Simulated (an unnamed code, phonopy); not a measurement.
# TaC: optical frequency at Gamma without the LO-TO term against V/V0, fitted and tested on a withheld row

The database entry behind the starting cell differs from later determinations by our own check (0.1 to 0.3 % short, probably kX units), so it need not match the best structure at ambient conditions.

System: TaC, 1 Ta and 1 C in the cell, space group Fm-3m. Cell as run: a = 3.121, b = 3.121, c = 3.121 Å, angles 60.0, 60.0, 60.0°, 2 atoms. From the study “Grüneisen parameters and expansion of TaC (Fm-3m)”.

Method: DFT LDA, scalar-relativistic, plane waves, PAW; PAW set soft_1 (unnamed code). Settings shared by all rows: cutoff 420 eV.

Results; the value marked ? is withheld:

```
 V/V0  optical frequency at Gamma without the LO-TO term (cm⁻¹)
 0.97                                                    607.99
0.985                                                    591.01
    1                                                    574.30
1.015                                                         ?
 1.03                                                    541.66
 1.05                                                    520.43
```

Q: Fit the rows given and predict the optical frequency at Gamma without the LO-TO term at V/V0 = 1.015.

**Law.** A mode with a constant Grüneisen parameter γ obeys ln ω = const − γ ln V, a straight line in u = ln(V/1.015). In symbols, ln ω = c0 + c1 u, with optical frequency at Gamma without the LO-TO term in cm⁻¹.

**Fit.** Least squares on 5 rows: the means are -0.0083334 for u and 6.3389 for ln ω; the sums about the means are Sxx = 0.00419557 and Sxy = -0.00823774. So c1 = Sxy/Sxx = -1.9634 and c0 = 6.3389 − c1 × (-0.0083334) = 6.32254.

```
 V/V0          u    ln ω  computed      fit  computed − fit
 0.97  -0.045348  6.4102    607.99  608.853          -0.863
0.985  -0.030002  6.3818    591.01  590.781           0.229
    1  -0.014889  6.3532    574.30  573.509           0.791
 1.03    0.01467  6.2946    541.66  541.172           0.488
 1.05   0.033902  6.2547    520.43  521.118          -0.688
```

The slope gives γ = −c1 = 1.96: the frequency falls as the cell expands.

**Prediction.** At V/V0 = 1.015, u = 0, the fit gives ln ω = 6.3225, so the law predicts 556.986 cm⁻¹. The computed value is 557.86 cm⁻¹, 0.874 above the prediction (0.2 % of it). The row lies between fitted rows, so this is an interpolation.

Wall times in the study that this comes from, which may hold more runs than are used here (unnamed code, LDA, TaC, 2 atoms, cutoff 420 eV), all on 8 threads of Arm Neoverse V1, shared host:

| run | k-mesh | q-mesh | runs | wall time |
| --- | --- | --- | --- | --- |
| SCF | 8×8×8 | – | 1 | 0.91 s |
| cell relaxation | 16×16×16 | – | 2 | 1.9 to 2.7 s each |
| DFPT phonons | 16×16×16 | 4×4×4 | 6 | 2.3 to 2.4 min each |
| SCF | 16×16×16 | – | 5 | 0.63 to 1.3 s each |

[Logs are printed without paths, hosts, clocks, repeated set-up lines and the standing remarks that a program may print on its own settings, such as how far it seeks lower states.]

[Hosts, paths, dates, database ids (printed as entryN), source tags and the programs' standing remarks are cut or masked in the printed files.]

[A step with changed settings may run another functional than the one named; its input shows which.]
